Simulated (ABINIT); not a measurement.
# A GW chain in ABINIT: AlP (F-43m)

Aim: the G0W0 gap of AlP (F-43m) on LDA, step by step.

Program: ABINIT 10.8.3. Level of theory: LDA and many-body steps on it, plane waves. Results are calculated unless marked as measured.

Most raw output is cut from this account.

**1. The starting structure**

Symmetry: F-43m, No. 216, cubic system. Conventional cell: a = 5.473 Å, b = 5.473 Å, c = 5.473 Å, α = 90.00°, β = 90.00°, γ = 90.00°. Al has 4 P at 2.37 Å nearest. Nearest to P lie 4 Al at 2.37 Å. Farther neighbours are not listed.

The cell and positions are those that the Materials Project relaxed with its own functionals (PBE, PBE+U or r2SCAN), kept fixed.

**2. Ground state**

This step: ABINIT 10.8.3; DFT, LDA, plane waves, norm-conserving pseudopotentials.

The ground-state density comes first.

The input, run.abi:

```
acell 3*1.0 Angstrom
rprim 
  -0.000000000000 2.736483713000 2.736483713000
  2.736483713000 -0.000000000000 2.736483713000
  2.736483713000 2.736483713000 -0.000000000000
ntypat 2
znucl 13 15
natom 2
typat 1 2
xred 
  0.000000000000 0.000000000000 0.000000000000
  0.750000000000 0.750000000000 0.750000000000
pp_dirpath "pseudos"
pseudos "Al.upf, P.upf"
ecut 18
ngkpt 6 6 6
nshiftk 1
shiftk 0 0 0
kptopt 1
chksymbreak 0
nband 9
occopt 1
tolvrs 1e-10
nstep 60
prtwf 0
optforces 0
optstress 0
indata_prefix "in"
outdata_prefix "out"
tmpdata_prefix "tmp"
```

On the command line:

```sh
$ OMP_NUM_THREADS=1 mpirun -n 8 abinit run.abi > log
```

It took 2.7 s on 8 MPI ranks of AMD EPYC 7B13 (Zen 3), shared host; peak memory 0.08 GiB.

This step gave:

```yaml
total_energy: -254.7421 eV
gap: 1.463 eV
k_of_the_valence_top: 0, 0, 0
k_of_the_conduction_bottom: 0.5, 0.5, 0
least_direct_gap: 3.027 eV
```

The gap is indirect, with the least direct gap 1.56 eV higher.

**3. Bands along the symmetry lines**

The cheap functional maps the bands first; the places of the edges decide which points the dearer methods must see.

The input, run.abi:

```
acell 3*1.0 Angstrom
rprim 
  -0.000000000000 2.736483713000 2.736483713000
  2.736483713000 -0.000000000000 2.736483713000
  2.736483713000 2.736483713000 -0.000000000000
ntypat 2
znucl 13 15
natom 2
typat 1 2
xred 
  0.000000000000 0.000000000000 0.000000000000
  0.750000000000 0.750000000000 0.750000000000
pp_dirpath "pseudos"
pseudos "Al.upf, P.upf"
ecut 18
iscf -2
irdden 1
kptopt 0
nkpt 50
kpt 
  0.00000000 0.00000000 0.00000000
  -0.06250000 -0.06250000 0.00000000
  -0.12500000 -0.12500000 0.00000000
  -0.18750000 -0.18750000 0.00000000
  -0.25000000 -0.25000000 0.00000000
  -0.31250000 -0.31250000 0.00000000
  -0.37500000 -0.37500000 0.00000000
  -0.43750000 -0.43750000 0.00000000
  -0.50000000 -0.50000000 0.00000000
  -0.48437500 -0.48437500 0.03125000
  -0.46875000 -0.46875000 0.06250000
  -0.45312500 -0.45312500 0.09375000
  -0.43750000 -0.43750000 0.12500000
  -0.42187500 -0.42187500 0.15625000
  -0.40625000 -0.40625000 0.18750000
  -0.39062500 -0.39062500 0.21875000
  -0.37500000 -0.37500000 0.25000000
  -0.37500000 0.00000000 0.37500000
  -0.32812500 0.00000000 0.32812500
  -0.28125000 0.00000000 0.28125000
  -0.23437500 0.00000000 0.23437500
  -0.18750000 0.00000000 0.18750000
  -0.14062500 0.00000000 0.14062500
  -0.09375000 0.00000000 0.09375000
  -0.04687500 0.00000000 0.04687500
  0.00000000 0.00000000 0.00000000
  0.00000000 0.00000000 0.06250000
  0.00000000 0.00000000 0.12500000
  0.00000000 0.00000000 0.18750000
  0.00000000 0.00000000 0.25000000
  0.00000000 0.00000000 0.31250000
  0.00000000 0.00000000 0.37500000
  0.00000000 0.00000000 0.43750000
  0.00000000 0.00000000 0.50000000
  -0.06250000 -0.03125000 0.46875000
  -0.12500000 -0.06250000 0.43750000
  -0.18750000 -0.09375000 0.40625000
  -0.25000000 -0.12500000 0.37500000
  -0.31250000 -0.15625000 0.34375000
  -0.37500000 -0.18750000 0.31250000
  -0.43750000 -0.21875000 0.28125000
  -0.50000000 -0.25000000 0.25000000
  -0.50000000 -0.28125000 0.21875000
  -0.50000000 -0.31250000 0.18750000
  -0.50000000 -0.34375000 0.15625000
  -0.50000000 -0.37500000 0.12500000
  -0.50000000 -0.40625000 0.09375000
  -0.50000000 -0.43750000 0.06250000
  -0.50000000 -0.46875000 0.03125000
  -0.50000000 -0.50000000 0.00000000
istwfk *1
nband 14
nbdbuf 5
tolwfr 1e-07
nstep 50
prtwf 0
prtvol 0
indata_prefix "in"
outdata_prefix "out"
tmpdata_prefix "tmp"
```

Run time: 3.3 s. Hardware: 8 MPI ranks; peak memory 0.49 GiB.

Numbers from this step:

```
gap                        : 1.463 eV
k of the valence top       : 0, 0, 0
k of the conduction bottom : -0.5, -0.5, 0
least direct gap           : 3.027 eV
```

The gap is 1.463 eV, as in the run before at this level.

Electronic bands along the path, in eV, zero at the top of the highest filled band; v1 is the highest filled band, c1 the lowest empty one:

```
    point      v4     v3     v2     v1    c1    c2     c3     c4
        Γ  -11.47   0.00   0.00   0.00  3.03  4.47   4.47   4.47
  halfway  -10.59  -2.92  -1.29  -1.29  2.74  3.95   6.96   6.96
        X   -9.14  -5.33  -2.10  -2.10  1.46  2.34  10.82  10.82
  halfway   -9.13  -5.25  -2.69  -2.01  1.84  3.08   9.79  10.09
        U   -9.17  -5.05  -3.44  -1.74  2.31  4.99   8.33   8.56
jump to K   -9.17  -5.05  -3.44  -1.74  2.31  4.99   8.33   8.56
  halfway  -10.51  -3.46  -1.96  -0.42  4.15  5.11   5.40   6.04
        Γ  -11.47   0.00   0.00   0.00  3.03  4.47   4.47   4.47
  halfway  -10.82  -3.20  -0.44  -0.44  3.14  5.05   5.05   6.72
        L   -9.80  -5.55  -0.76  -0.76  2.63  4.74   4.74   8.06
  halfway   -9.49  -5.19  -2.61  -1.49  3.84  4.40   6.77   7.56
        W   -9.09  -4.94  -3.18  -2.83  4.23  5.80   6.02   6.23
  halfway   -9.11  -5.17  -2.66  -2.51  2.55  3.46   8.49   8.86
        X   -9.14  -5.33  -2.10  -2.10  1.46  2.34  10.82  10.82
```

**4. Empty states on the mesh, 4×4×4 mesh, 166 bands**

The sums over transitions need many empty states on a uniform mesh; this step solves for them.

The input, run.abi:

```
acell 3*1.0 Angstrom
rprim 
  -0.000000000000 2.736483713000 2.736483713000
  2.736483713000 -0.000000000000 2.736483713000
  2.736483713000 2.736483713000 -0.000000000000
ntypat 2
znucl 13 15
natom 2
typat 1 2
xred 
  0.000000000000 0.000000000000 0.000000000000
  0.750000000000 0.750000000000 0.750000000000
pp_dirpath "pseudos"
pseudos "Al.upf, P.upf"
ecut 18
ngkpt 4 4 4
nshiftk 1
shiftk 0 0 0
kptopt 1
chksymbreak 0
irdden 1
istwfk *1
nband 166
prtvol 0
optdriver 6
gwr_task "HDIAGO"
paral_kgb 0
occopt 1
indata_prefix "in"
outdata_prefix "out"
tmpdata_prefix "tmp"
```

Run time: 3.2 s. Hardware: 8 MPI ranks; peak memory 0.78 GiB.

This step gave:

- gap: 1.463 eV
- k of the valence top: 0, 0, 0
- k of the conduction bottom: 0.5, 0.5, 0
- least direct gap: 3.027 eV
- k points computed: 8
- lowest point of the top converged band, above the valence top: 125.7928 eV

On this mesh the gap is 1.463 eV.

**5. Screening, 4×4×4 mesh, 158 bands, screening to 264 eV**

The RPA dielectric matrix is built and inverted for each q.

This step: RPA screening on LDA, plane waves, norm-conserving pseudopotentials.

Edit run.abi of step 4 so:

```diff
@@ -20,10 +20,11 @@
 chksymbreak 0
-irdden 1
 istwfk *1
-nband 166
-prtvol 0
-optdriver 6
-gwr_task "HDIAGO"
-paral_kgb 0
 occopt 1
+irdwfk 1
+optdriver 3
+nband 158
+ecuteps 9.7
+inclvkb 2
+awtr 1
+symchi 1
 indata_prefix "in"
```

Wall time 7.8 s (8 MPI ranks); peak memory 1 GiB; 61 s of CPU time.

This step gave:

```
ε∞ with local fields, on this mesh, along the program's q direction : 11.57
the same without local fields                                       : 13.13
plasma frequency                                                    : 16.41 eV
plane waves in the screening matrix                                 : 411
```

Local fields lower ε∞ by 12 %. On a Γ-centred mesh this coarse the value itself is usually too large, while a short band sum pulls it down.

**6. Self-energy, 4×4×4 mesh, 158 bands, screening to 264 eV**

The self-energy is evaluated for the states that the input lists, and the levels follow from it, in one-shot runs by the linearised quasiparticle equation.

This step: G0W0 on LDA, plane waves, norm-conserving pseudopotentials.

Edit run.abi of step 5 so:

```diff
@@ -23,8 +23,19 @@
 irdwfk 1
-optdriver 3
+optdriver 4
 nband 158
+gwcalctyp 0
+ecutsigx 18
+symsigma 1
+nkptgw 3
+kptgw 
+  0.0000000000 0.0000000000 0.0000000000
+  0.5000000000 0.5000000000 0.0000000000
+  0.5000000000 0.0000000000 0.0000000000
+bdgw 
+  2 8
+  3 6
+  3 7
 ecuteps 9.7
-inclvkb 2
-awtr 1
-symchi 1
+irdscr 1
+ppmodel 1
 indata_prefix "in"
```

Run time: 29 s. Hardware: 8 MPI ranks; peak memory 1.6 GiB; 3.8 min of CPU time.

This step gave:

| Item | Value |
| --- | --- |
| G0W0 gap on the points computed | 2.431 eV |
| starting gap on the mesh | 1.463 eV |
| k of the valence top | 0, 0, 0 |
| k of the conduction bottom | 0.5, 0.5, 0 |
| Z at the valence top | 0.763 |
| Z at the conduction bottom | 0.793 |
| least direct G0W0 gap on the computed points | 3.99 eV |

The gap on the mesh goes from 1.46 eV to 2.43 eV, a correction of +0.97 eV.

Limits: finite bands, cutoff and mesh; coarse k mesh. v1 is the top filled band, c1 the lowest empty one. The levels before and after the correction (eV, zero at the valence-band top of each column):

```
           conduction bottom  valence top
Kohn-Sham               1.46         0.00
     G0W0               2.43         0.00
```

```
                       level  energy (eV)
Kohn-Sham            Γ v3-v1        0.000
Kohn-Sham               Γ c1        3.027
Kohn-Sham            Γ c2-c4        4.465
Kohn-Sham  (0.5 0.5 0) v2-v1       -2.105
Kohn-Sham     (0.5 0.5 0) c1        1.463
Kohn-Sham     (0.5 0.5 0) c2        2.339
     G0W0            Γ v3-v1        0.000
     G0W0               Γ c1        3.990
     G0W0            Γ c2-c4        5.486
     G0W0  (0.5 0.5 0) v2-v1       -2.153
     G0W0     (0.5 0.5 0) c1        2.431
     G0W0     (0.5 0.5 0) c2        3.384
```

**7. Where the time went**

Times are wall times on 8 MPI ranks of AMD EPYC 7B13 (Zen 3), shared host, good to a factor of about two.

```
                          step   time  share  memory (GiB)
                  ground state  2.7 s    6 %          0.08
bands along the symmetry lines  3.3 s    7 %          0.49
      empty states on the mesh  3.2 s    7 %          0.78
                     screening  7.8 s   17 %           1.0
                   self-energy   29 s   63 %           1.6
```

**8. What came out**

- LDA gap: 1.46 eV, indirect
- G0W0 gap on the mesh: 2.43 eV
- GW settings: 4×4×4 mesh, 158 bands, screening to 264 eV, Godby-Needs plasmon pole
- known limits: not at the basis limit; coarse k mesh

In words: G0W0 moves the gap on the mesh from 1.46 eV to 2.43 eV (+0.97 eV), with Z of 0.76 and 0.79 at the edges. Local fields lower the RPA ε∞ on this mesh from 13.13 to 11.57; a Γ-centred mesh this coarse tends to raise both, most where the direct gap is narrow, while a short band sum lowers them. Only 3 of the mesh's irreducible points were corrected, so a valley elsewhere could overtake. The dearest step here is «self-energy». Bands and cutoff are finite, so the gap is not at the basis limit. The miss can reach some tenths of an eV and take either sign; the mesh is an error of its own. In the G0W0 run levels were corrected at 3 k points alone, so a gap called «on the mesh» is the least over those, and an edge elsewhere would be missed. The 4×4×4 mesh is coarse for this cell, which bears on the long-range parts of exchange and screening.

[Paths, hosts, dates, memory and timing lines, banners, echoed tables and standing remarks are left out of the program output.]

[Logs are printed without paths, hosts, clocks, repeated set-up lines and the standing remarks that a program may print on its own settings, such as how far it seeks lower states.]

[Runs of the session that timed out or met a known fault of the program may be left out.]

[Hosts, paths, dates, database ids (printed as entryN), source tags and the programs' standing remarks are cut or masked in the printed files.]

[G0W0 gaps are taken among the corrected bands and points alone; a level outside them can change the order at an edge.]

[Where the unnamed code stands beside ABINIT at settings called matched, ABINIT's density can come from a denser mesh and the files from another edition; pairs whose starting gaps differed by over 0.03 eV were left out, so agreement reads better than it is.]
